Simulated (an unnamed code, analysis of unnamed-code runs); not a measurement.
# A hop of S in Al2HgS4 (Fd-3m), charge 0

How high is the barrier when S changes place in Al2HgS4 (Fd-3m)? The case: S_i by the interstitialcy path, charge 0, in a cell of 56 host atoms with 1 S put in.

Method: plane-wave PAW DFT, PBEsol; nudged elastic band between two relaxed defect structures, in the unnamed code.

Most raw output is cut from this account.

### Step 1. The structure

The cell holds 57 atoms: 16 Al, 8 Hg and 33 S. Its edges and angles: a = 10.268 Å, b = 10.268 Å, c = 10.268 Å, α = 90.0°, β = 90.0°, γ = 90.0°. It derives from Al2HgS4 (space group Fd-3m). Nearest the centre at fractional (0.779, 0.596, 0.617): S28 at 1.15 Å, S57 at 1.15 Å, Hg20 at 2.11 Å, Al11 at 2.48 Å, Al8 at 2.69 Å, S47 at 2.82 Å, S52 at 3.04 Å, Hg24 at 3.26 Å.

The cell's shortest repeat is 10.3 Å.

### Step 2. Relaxation of the start point, charge 0

A barrier is counted from a minimum, so both ends are relaxed first. Small random displacements break the symmetry of the ideal sites, so that the defect can distort if it gains by it.

File q0.start/input.yaml:

```yaml
crystal:
  lattice:
    - [10.26848269, 0.0, 0.0]
    - [0.0, 10.26848269, 0.0]
    - [0.0, 0.0, 10.26848269]
  atoms:
    - { symbol: Al, position: [0.125, 0.375, 0.375] }
    - { symbol: Al, position: [0.125, 0.875, 0.875] }
    - { symbol: Al, position: [0.625, 0.375, 0.875] }
    - { symbol: Al, position: [0.625, 0.875, 0.375] }
    - { symbol: Al, position: [0.375, 0.125, 0.375] }
    - { symbol: Al, position: [0.375, 0.625, 0.875] }
    - { symbol: Al, position: [0.875, 0.125, 0.875] }
    - { symbol: Al, position: [0.875, 0.625, 0.375] }
[... 45 atom lines left out ...]
    - { symbol: S, position: [0.36027726, 0.86027726, 0.86027726] }
    - { symbol: S, position: [0.86027726, 0.36027726, 0.86027726] }
    - { symbol: S, position: [0.86027726, 0.86027726, 0.36027726] }
    - { symbol: S, position: [0.66762, 0.58238, 0.625] }
basis:
  ecutwfc: 420
  xc_grid: 2
hamiltonian:
  xc: pbesol
kpoints:
  mp_grid: { grid: [1, 1, 1], shift: [0.25, 0.25, 0.25] }
scf:
  occupations: { method: fixed }
  max_iter: 120
output:
  forces: true
relax:
  f_tol: 0.02
  max_steps: 70
  random_displacement: { amplitude: 0.03, seed: 5464 }
```

On the command line:

```console
> dft run input.yaml --threads 32 --pin off --max-ram 84787MiB --backend cuda --events-out ev --progress --plain --runs-dir out --max-vram 78GiB
```

Run time: 5.8 s. Hardware: 1 × NVIDIA GB200 with 32 threads of Arm Neoverse V2, shared host; peak memory 1.3 GiB; 26 s of CPU time.

Step by step:

| step | energy less that of the first step (eV) | largest force component (eV/Å) |
| --- | --- | --- |
| 1 | 0.0000 | 2.8202 |
| 3 | -1.9835 | 1.3328 |
| 5 | -2.8315 | 0.8451 |
| 7 | -3.5667 | 0.7034 |
| 9 | -4.0927 | 0.2316 |
| 11 | -4.1189 | 0.0640 |
| 13 | -4.1221 | 0.0089 |

The atoms that moved most (Å, from the sites as typed, ahead of the random displacement, the mean shift of all atoms taken out):

| atom | dx | dy | dz | length |
| --- | --- | --- | --- | --- |
| S57 | 0.173 | -1.257 | -0.408 | 1.333 |
| S47 | -0.807 | -0.271 | 0.313 | 0.907 |
| Hg24 | -0.310 | 0.419 | -0.469 | 0.701 |
| S28 | 0.189 | 0.170 | -0.053 | 0.260 |
| Al11 | 0.173 | 0.112 | -0.040 | 0.210 |
| S52 | 0.091 | 0.141 | -0.098 | 0.195 |
| Al3 | -0.080 | -0.096 | 0.150 | 0.195 |
| S37 | -0.091 | -0.008 | 0.154 | 0.179 |

Neighbours of S57 at the end:

| atom | distance (Å) |
| --- | --- |
| S47 | 2.010 |
| Al11 | 2.291 |
| Hg24 | 2.712 |
| S28 | 2.873 |
| S39 | 3.124 |
| S52 | 3.144 |
| Al3 | 3.344 |
| S55 | 3.403 |

Among the atoms that came to bonding distance: S47–S57 2.01 Å (from 2.30).

Numbers from this step:

* free energy: -146985.9302 eV
* r.m.s. move of the farther half of the atoms: 0.08236 Å
* largest move from the ideal geometry of this structure, a common shift of the far atoms taken out: 1.359 Å

The relaxation gained 4.122 eV and ended with a largest force component of 0.0089 eV/Å.

### Step 3. Relaxation of the end point, charge 0

The end point is relaxed in the same cell and settings, so that the two energies compare. Atoms more than 3.2 Å from the middle of the hop start where the first relaxation left them, the nearer ones on or close to their ideal places, with small random displacements.

File q0.end/input.yaml:

```yaml
crystal:
  lattice:
    - [10.26848269, 0.0, 0.0]
    - [0.0, 10.26848269, 0.0]
    - [0.0, 0.0, 10.26848269]
  atoms:
    - { symbol: Al, position: [0.12999875, 0.37658562, 0.36840125] }
    - { symbol: Al, position: [0.12524307, 0.87576259, 0.87055875] }
[... 5 atom lines left out ...]
    - { symbol: Al, position: [0.875, 0.625, 0.375] }
[... 2 atom lines left out ...]
    - { symbol: Al, position: [0.875, 0.375, 0.625] }
[... 8 atom lines left out ...]
    - { symbol: Hg, position: [0.75, 0.75, 0.75] }
[... 3 atom lines left out ...]
    - { symbol: Hg, position: [0.47031184, 0.54023559, 0.45145808] }
[... 3 atom lines left out ...]
    - { symbol: S, position: [1.0, 0.7652, 0.5] }
[... 3 atom lines left out ...]
    - { symbol: S, position: [0.61376655, 0.88352727, 0.60739907] }
[... 3 atom lines left out ...]
    - { symbol: S, position: [0.60994764, 0.60488555, 0.88628434] }
[... 2 atom lines left out ...]
    - { symbol: S, position: [0.90427749, 0.39711987, 0.38091208] }
[... 7 atom lines left out ...]
    - { symbol: S, position: [0.63972274, 0.36027726, 0.63972274] }
[... 4 atom lines left out ...]
    - { symbol: S, position: [0.63972274, 0.63972274, 0.36027726] }
[... 2 atom lines left out ...]
    - { symbol: S, position: [0.85201201, 0.36132908, 0.8512072] }
[... 1 atom line left out ...]
    - { symbol: S, position: [0.890159, 0.609841, 0.609841] }
basis:
  ecutwfc: 420
  xc_grid: 2
hamiltonian:
  xc: pbesol
kpoints:
  mp_grid: { grid: [1, 1, 1], shift: [0.25, 0.25, 0.25] }
scf:
  occupations: { method: fixed }
  max_iter: 120
output:
  forces: true
relax:
  f_tol: 0.02
  max_steps: 70
  random_displacement: { amplitude: 0.01, seed: 5464 }
```

Elapsed: 6.5 s, on 1 × NVIDIA GB200 with 32 threads; peak memory 1.3 GiB.

Relaxation path:

| step | energy less that of the first step (eV) | largest force component (eV/Å) |
| --- | --- | --- |
| 1 | 0.0000 | 3.2061 |
| 3 | -4.2922 | 2.6721 |
| 5 | -6.1519 | 1.3861 |
| 7 | -7.0745 | 0.3835 |
| 9 | -7.3030 | 0.1008 |
| 11 | -7.3139 | 0.0243 |
| 12 | -7.3145 | 0.0189 |

The atoms that moved most (Å, from the sites as typed, ahead of the random displacement):

| atom | dx | dy | dz | length |
| --- | --- | --- | --- | --- |
| S28 | -0.972 | 0.466 | -0.376 | 1.142 |
| S56 | -0.288 | 0.784 | -0.233 | 0.867 |
| Hg24 | 0.366 | -0.392 | 0.423 | 0.683 |
| Hg21 | 0.505 | 0.202 | 0.336 | 0.640 |
| S57 | 0.066 | -0.168 | 0.166 | 0.245 |
| S39 | -0.105 | -0.166 | 0.117 | 0.229 |
| Al14 | -0.034 | -0.207 | 0.073 | 0.222 |
| S46 | 0.128 | -0.140 | 0.114 | 0.221 |

Neighbours of S57 at the end:

| atom | distance (Å) |
| --- | --- |
| Al11 | 2.333 |
| Al14 | 2.416 |
| Hg20 | 2.520 |
| Al8 | 2.535 |
| S28 | 2.787 |
| S29 | 3.155 |
| S39 | 3.244 |
| S34 | 3.310 |

Among the bonds that opened: S34–S28 2.33 to 3.17 Å; S28–S46 2.27 to 3.21 Å.

Among the atoms that came to bonding distance: S28–S56 2.04 Å (from 2.29).

Numbers from this step:

```
free energy                                                                                       : -146985.7284 eV
r.m.s. move of the farther half of the atoms                                                      : 0.07886 Å
largest move from the ideal geometry of this structure, a common shift of the far atoms taken out : 1.122 Å
```

The relaxation gained 7.315 eV and ended with a largest force component of 0.019 eV/Å. The end lies 0.202 eV above the start.

### Step 4. Nudged elastic band, charge 0

5 movable images are laid between the ends on a pair-potential path, which keeps atoms from colliding in the first guess. Each image feels the true force across the path and a spring force along it. The highest image is set to climb to the top of the path.

This step: plane-wave PAW DFT, PBEsol; nudged elastic band between two relaxed defect structures.

File q0.neb/input.yaml:

```yaml
crystal:
  lattice:
    - [10.26848269, 0.0, 0.0]
    - [0.0, 10.26848269, 0.0]
    - [0.0, 0.0, 10.26848269]
  atoms:
    - { symbol: Al, position: [0.12967953, 0.37733777, 0.37163801] }
    - { symbol: Al, position: [0.12492385, 0.87651474, 0.8737955] }
    - { symbol: Al, position: [0.61742556, 0.36584306, 0.88989146] }
    - { symbol: Al, position: [0.63101671, 0.88279253, 0.37201371] }
    - { symbol: Al, position: [0.37411365, 0.11878508, 0.37939854] }
    - { symbol: Al, position: [0.37483013, 0.62332006, 0.88407573] }
    - { symbol: Al, position: [0.87319779, 0.12795516, 0.87596606] }
    - { symbol: Al, position: [0.89000024, 0.63247082, 0.37108978] }
    - { symbol: Al, position: [0.37283665, 0.37586369, 0.1314892] }
    - { symbol: Al, position: [0.37555443, 0.87286503, 0.6272505] }
    - { symbol: Al, position: [0.89205822, 0.38612185, 0.62144807] }
    - { symbol: Al, position: [0.87642786, 0.88121749, 0.12168286] }
    - { symbol: Al, position: [0.12413695, 0.12936266, 0.12678744] }
    - { symbol: Al, position: [0.134075, 0.632934, 0.62415524] }
    - { symbol: Al, position: [0.62029812, 0.11459801, 0.63385698] }
    - { symbol: Al, position: [0.63065993, 0.63065024, 0.12111526] }
    - { symbol: Hg, position: [0.25226621, 0.25009899, 0.75543683] }
    - { symbol: Hg, position: [0.25328812, 0.76161177, 0.24547153] }
    - { symbol: Hg, position: [0.75550077, 0.25468065, 0.26147139] }
    - { symbol: Hg, position: [0.75446875, 0.74439425, 0.75361947] }
    - { symbol: Hg, position: [-0.0061923, 0.00635137, 0.5052276] }
    - { symbol: Hg, position: [-0.00507731, 0.496674, -0.0073121] }
    - { symbol: Hg, position: [0.49084714, -0.00419416, 0.00406831] }
    - { symbol: Hg, position: [0.46999262, 0.54098773, 0.45469484] }
    - { symbol: S, position: [0.38247775, 0.10015757, 0.61434643] }
    - { symbol: S, position: [0.3934808, 0.61309316, 0.11596659] }
    - { symbol: S, position: [0.88939974, 0.11582, 0.11146517] }
    - { symbol: S, position: [0.90835487, 0.62702753, 0.60539424] }
    - { symbol: S, position: [0.12077453, 0.39336836, 0.6102236] }
    - { symbol: S, position: [0.1107976, 0.89393598, 0.10827682] }
    - { symbol: S, position: [0.61110913, 0.39104809, 0.11936813] }
    - { symbol: S, position: [0.61344733, 0.88427942, 0.61063582] }
    - { symbol: S, position: [0.107845, 0.11230932, 0.89047537] }
    - { symbol: S, position: [0.12253976, 0.61465042, 0.38728024] }
    - { symbol: S, position: [0.60976261, 0.11464363, 0.39522398] }
    - { symbol: S, position: [0.60962843, 0.6056377, 0.8895211] }
    - { symbol: S, position: [0.38106262, 0.38915024, 0.90503207] }
    - { symbol: S, position: [0.39539292, 0.88858461, 0.39142509] }
    - { symbol: S, position: [0.90395827, 0.39787201, 0.38414884] }
    - { symbol: S, position: [0.89143137, 0.89284391, 0.88803605] }
    - { symbol: S, position: [0.35952178, 0.13981923, 0.14506399] }
    - { symbol: S, position: [0.36452245, 0.64145505, 0.64321536] }
    - { symbol: S, position: [0.85307596, 0.15184033, 0.63924936] }
    - { symbol: S, position: [0.86706707, 0.64515047, 0.13670468] }
    - { symbol: S, position: [0.13896131, 0.36446452, 0.13866032] }
    - { symbol: S, position: [0.14116794, 0.86716614, 0.64026325] }
    - { symbol: S, position: [0.56129502, 0.33407125, 0.67051075] }
    - { symbol: S, position: [0.64288894, 0.86653398, 0.1370308] }
    - { symbol: S, position: [0.14054554, 0.14093004, 0.36312638] }
    - { symbol: S, position: [0.14154607, 0.64078427, 0.86145774] }
    - { symbol: S, position: [0.63975417, 0.13054555, 0.87133506] }
    - { symbol: S, position: [0.64880182, 0.65365738, 0.35104541] }
    - { symbol: S, position: [0.35986906, 0.35645121, 0.36220429] }
    - { symbol: S, position: [0.35914141, 0.85698316, 0.86164325] }
    - { symbol: S, position: [0.8516928, 0.36208123, 0.85444396] }
    - { symbol: S, position: [0.86562291, 0.86631886, 0.35666803] }
    - { symbol: S, position: [0.68465564, 0.46014217, 0.58555366] }
basis:
  ecutwfc: 420
  xc_grid: 2
hamiltonian:
  xc: pbesol
kpoints:
  mp_grid: { grid: [1, 1, 1], shift: [0.25, 0.25, 0.25] }
scf:
  occupations: { method: fixed }
  max_iter: 120
output:
  forces: true
neb:
  images: 5
  f_tol: 0.04
  climbing: true
  initial_path: idpp
  max_iterations: 45
  order_check: true
  final_atoms:
    - { symbol: Al, position: [0.13176543, 0.37205361, 0.3803064] }
    - { symbol: Al, position: [0.13301136, 0.86966913, 0.88485568] }
[... 5 atom lines left out ...]
    - { symbol: Al, position: [0.87989692, 0.60852285, 0.38660348] }
[... 2 atom lines left out ...]
    - { symbol: Al, position: [0.87943047, 0.36710124, 0.63594018] }
[... 8 atom lines left out ...]
    - { symbol: Hg, position: [0.75130066, 0.75190631, 0.75070094] }
[... 3 atom lines left out ...]
    - { symbol: Hg, position: [0.50619918, 0.50211889, 0.49913743] }
[... 3 atom lines left out ...]
    - { symbol: S, position: [0.90553574, 0.81072335, 0.46981484] }
[... 3 atom lines left out ...]
    - { symbol: S, position: [0.61331964, 0.89020618, 0.60787875] }
[... 3 atom lines left out ...]
    - { symbol: S, position: [0.61565829, 0.60876982, 0.89402244] }
[... 2 atom lines left out ...]
    - { symbol: S, position: [0.89428741, 0.38103023, 0.39880639] }
[... 7 atom lines left out ...]
    - { symbol: S, position: [0.64233477, 0.35959196, 0.64341021] }
[... 4 atom lines left out ...]
    - { symbol: S, position: [0.64594401, 0.64775838, 0.36522885] }
[... 2 atom lines left out ...]
    - { symbol: S, position: [0.86336683, 0.35730835, 0.86847688] }
[... 1 atom line left out ...]
    - { symbol: S, position: [0.89677861, 0.59358009, 0.63246433] }
```

Elapsed: 39 s, on 1 × NVIDIA GB200 with 32 threads; peak memory 1.9 GiB; 2.6 min of CPU time.

The path, image by image:

| image | path (Å) | energy (eV) | S57: x, y, z (Å) |
| --- | --- | --- | --- |
| 0 | 0.000 | 0.0000 | 7.030, 4.725, 6.013 |
| 1 | 1.204 | 0.2691 | 7.580, 5.163, 6.411 |
| 2 | 2.407 | 0.0099 | 8.038, 5.777, 6.702 |
| 3 | 3.611 | 0.0950 | 8.854, 5.765, 7.430 |
| 4 | 4.815 | 0.0267 | 9.407, 6.003, 7.071 |
| 5 | 6.019 | 0.3015 | 9.264, 6.124, 6.806 |
| 6 | 7.032 | 0.2019 | 9.209, 6.095, 6.494 |

This step gave:

```
free energy      : -146985.6287 eV
barrier forward  : 0.3015 eV
barrier backward : 0.09964 eV
end less start   : 0.2019 eV
hop length       : 2.618 Å
```

Track of the atom that was set to move:

| image | x (Å) | y (Å) | z (Å) | nearest neighbour | distance (Å) |
| --- | --- | --- | --- | --- | --- |
| 0 | 7.03 | 4.725 | 6.013 | S | 2.01 |
| 1 | 7.58 | 5.163 | 6.411 | Al | 2.221 |
| 2 | 8.038 | 5.777 | 6.702 | S | 2.024 |
| 3 | 8.854 | 5.765 | 7.43 | S | 2.061 |
| 4 | 9.407 | 6.003 | 7.071 | S | 2.032 |
| 5 | 9.264 | 6.124 | 6.806 | Al | 2.343 |
| 6 | 9.209 | 6.095 | 6.494 | Al | 2.333 |

The band met its tolerance of 0.04 eV/Å after 16 iterations, with image 5 on top (the start counts as 0). S57, which moves farthest between the ends, has 1 S at 2.01 Å and 1 Al at 2.29 Å nearest at the start and 2 Al at 2.34 Å, 1 S at 2.39 Å and 1 Hg at 2.62 Å at the top. The path has 3 maxima, and only the highest was climbed; it lies 0.27 eV above the dip at image 4. In at least one step between neighbouring images a covalent bond changes partner or an atom goes far. The images sample such a step coarsely, so the top may lie higher.

### Step 5. Single point at the start point, PBEsol, denser k-mesh

Three single points on a mesh of more k-points (start, top, end) test the sampling. The start is shown; top and end are run alike.

This step: plane-wave PAW DFT, PBEsol; single point of a defect supercell on a structure of the PBEsol path.

File q0.start.mesh/input.yaml:

```yaml
crystal:
  lattice:
    - [10.26848269, 0.0, 0.0]
    - [0.0, 10.26848269, 0.0]
    - [0.0, 0.0, 10.26848269]
  atoms:
    - { symbol: Al, position: [0.12967953, 0.37733777, 0.37163801] }
    - { symbol: Al, position: [0.12492385, 0.87651474, 0.8737955] }
[... 5 atom lines left out ...]
    - { symbol: Al, position: [0.89000024, 0.63247082, 0.37108978] }
[... 2 atom lines left out ...]
    - { symbol: Al, position: [0.89205822, 0.38612185, 0.62144807] }
[... 8 atom lines left out ...]
    - { symbol: Hg, position: [0.75446875, 0.74439425, 0.75361947] }
[... 3 atom lines left out ...]
    - { symbol: Hg, position: [0.46999262, 0.54098773, 0.45469484] }
[... 3 atom lines left out ...]
    - { symbol: S, position: [0.90835487, 0.62702753, 0.60539424] }
[... 3 atom lines left out ...]
    - { symbol: S, position: [0.61344733, 0.88427942, 0.61063582] }
[... 3 atom lines left out ...]
    - { symbol: S, position: [0.60962843, 0.6056377, 0.8895211] }
[... 2 atom lines left out ...]
    - { symbol: S, position: [0.90395827, 0.39787201, 0.38414884] }
[... 7 atom lines left out ...]
    - { symbol: S, position: [0.56129502, 0.33407125, 0.67051075] }
[... 4 atom lines left out ...]
    - { symbol: S, position: [0.64880182, 0.65365738, 0.35104541] }
[... 2 atom lines left out ...]
    - { symbol: S, position: [0.8516928, 0.36208123, 0.85444396] }
[... 1 atom line left out ...]
    - { symbol: S, position: [0.68465564, 0.46014217, 0.58555366] }
basis:
  ecutwfc: 420
  xc_grid: 2
hamiltonian:
  xc: pbesol
kpoints:
  mp_grid: { grid: [2, 2, 2], shift: [0.5, 0.5, 0.5] }
scf:
  occupations: { method: fixed }
  max_iter: 120
output:
  forces: true
  eigenvalues: true
checkpoint:
  write: "../q0.start.mesh.run"
  compress: false
  write_wavefunctions: false
  write_every: 100000
```

Wall time 1.6 s (1 × NVIDIA GB200 with 32 threads); peak memory 1.2 GiB.

This step gave:

- free energy: -146985.7706 eV

### Step 6. Barrier from single points, PBEsol, denser k-mesh

Analysis of the runs above: barrier from PBEsol single points on the PBEsol path.

It gives:

| Quantity | Value |
| --- | --- |
| barrier forward | 0.2039 eV |
| barrier backward | 0.1955 eV |
| end less start | 0.008442 eV |

This gives 0.204 eV against the band's 0.301 eV (backward 0.195 against 0.100 eV). This mesh holds only the band's own point and its sign variants, so it tests the average over those and no finer sampling.

(Continued in part 2 of 2.)

[Logs are printed without paths, hosts, clocks, repeated set-up lines and the standing remarks that a program may print on its own settings, such as how far it seeks lower states.]

[Hosts, paths, dates, database ids (printed as entryN), source tags and the programs' standing remarks are cut or masked in the printed files.]
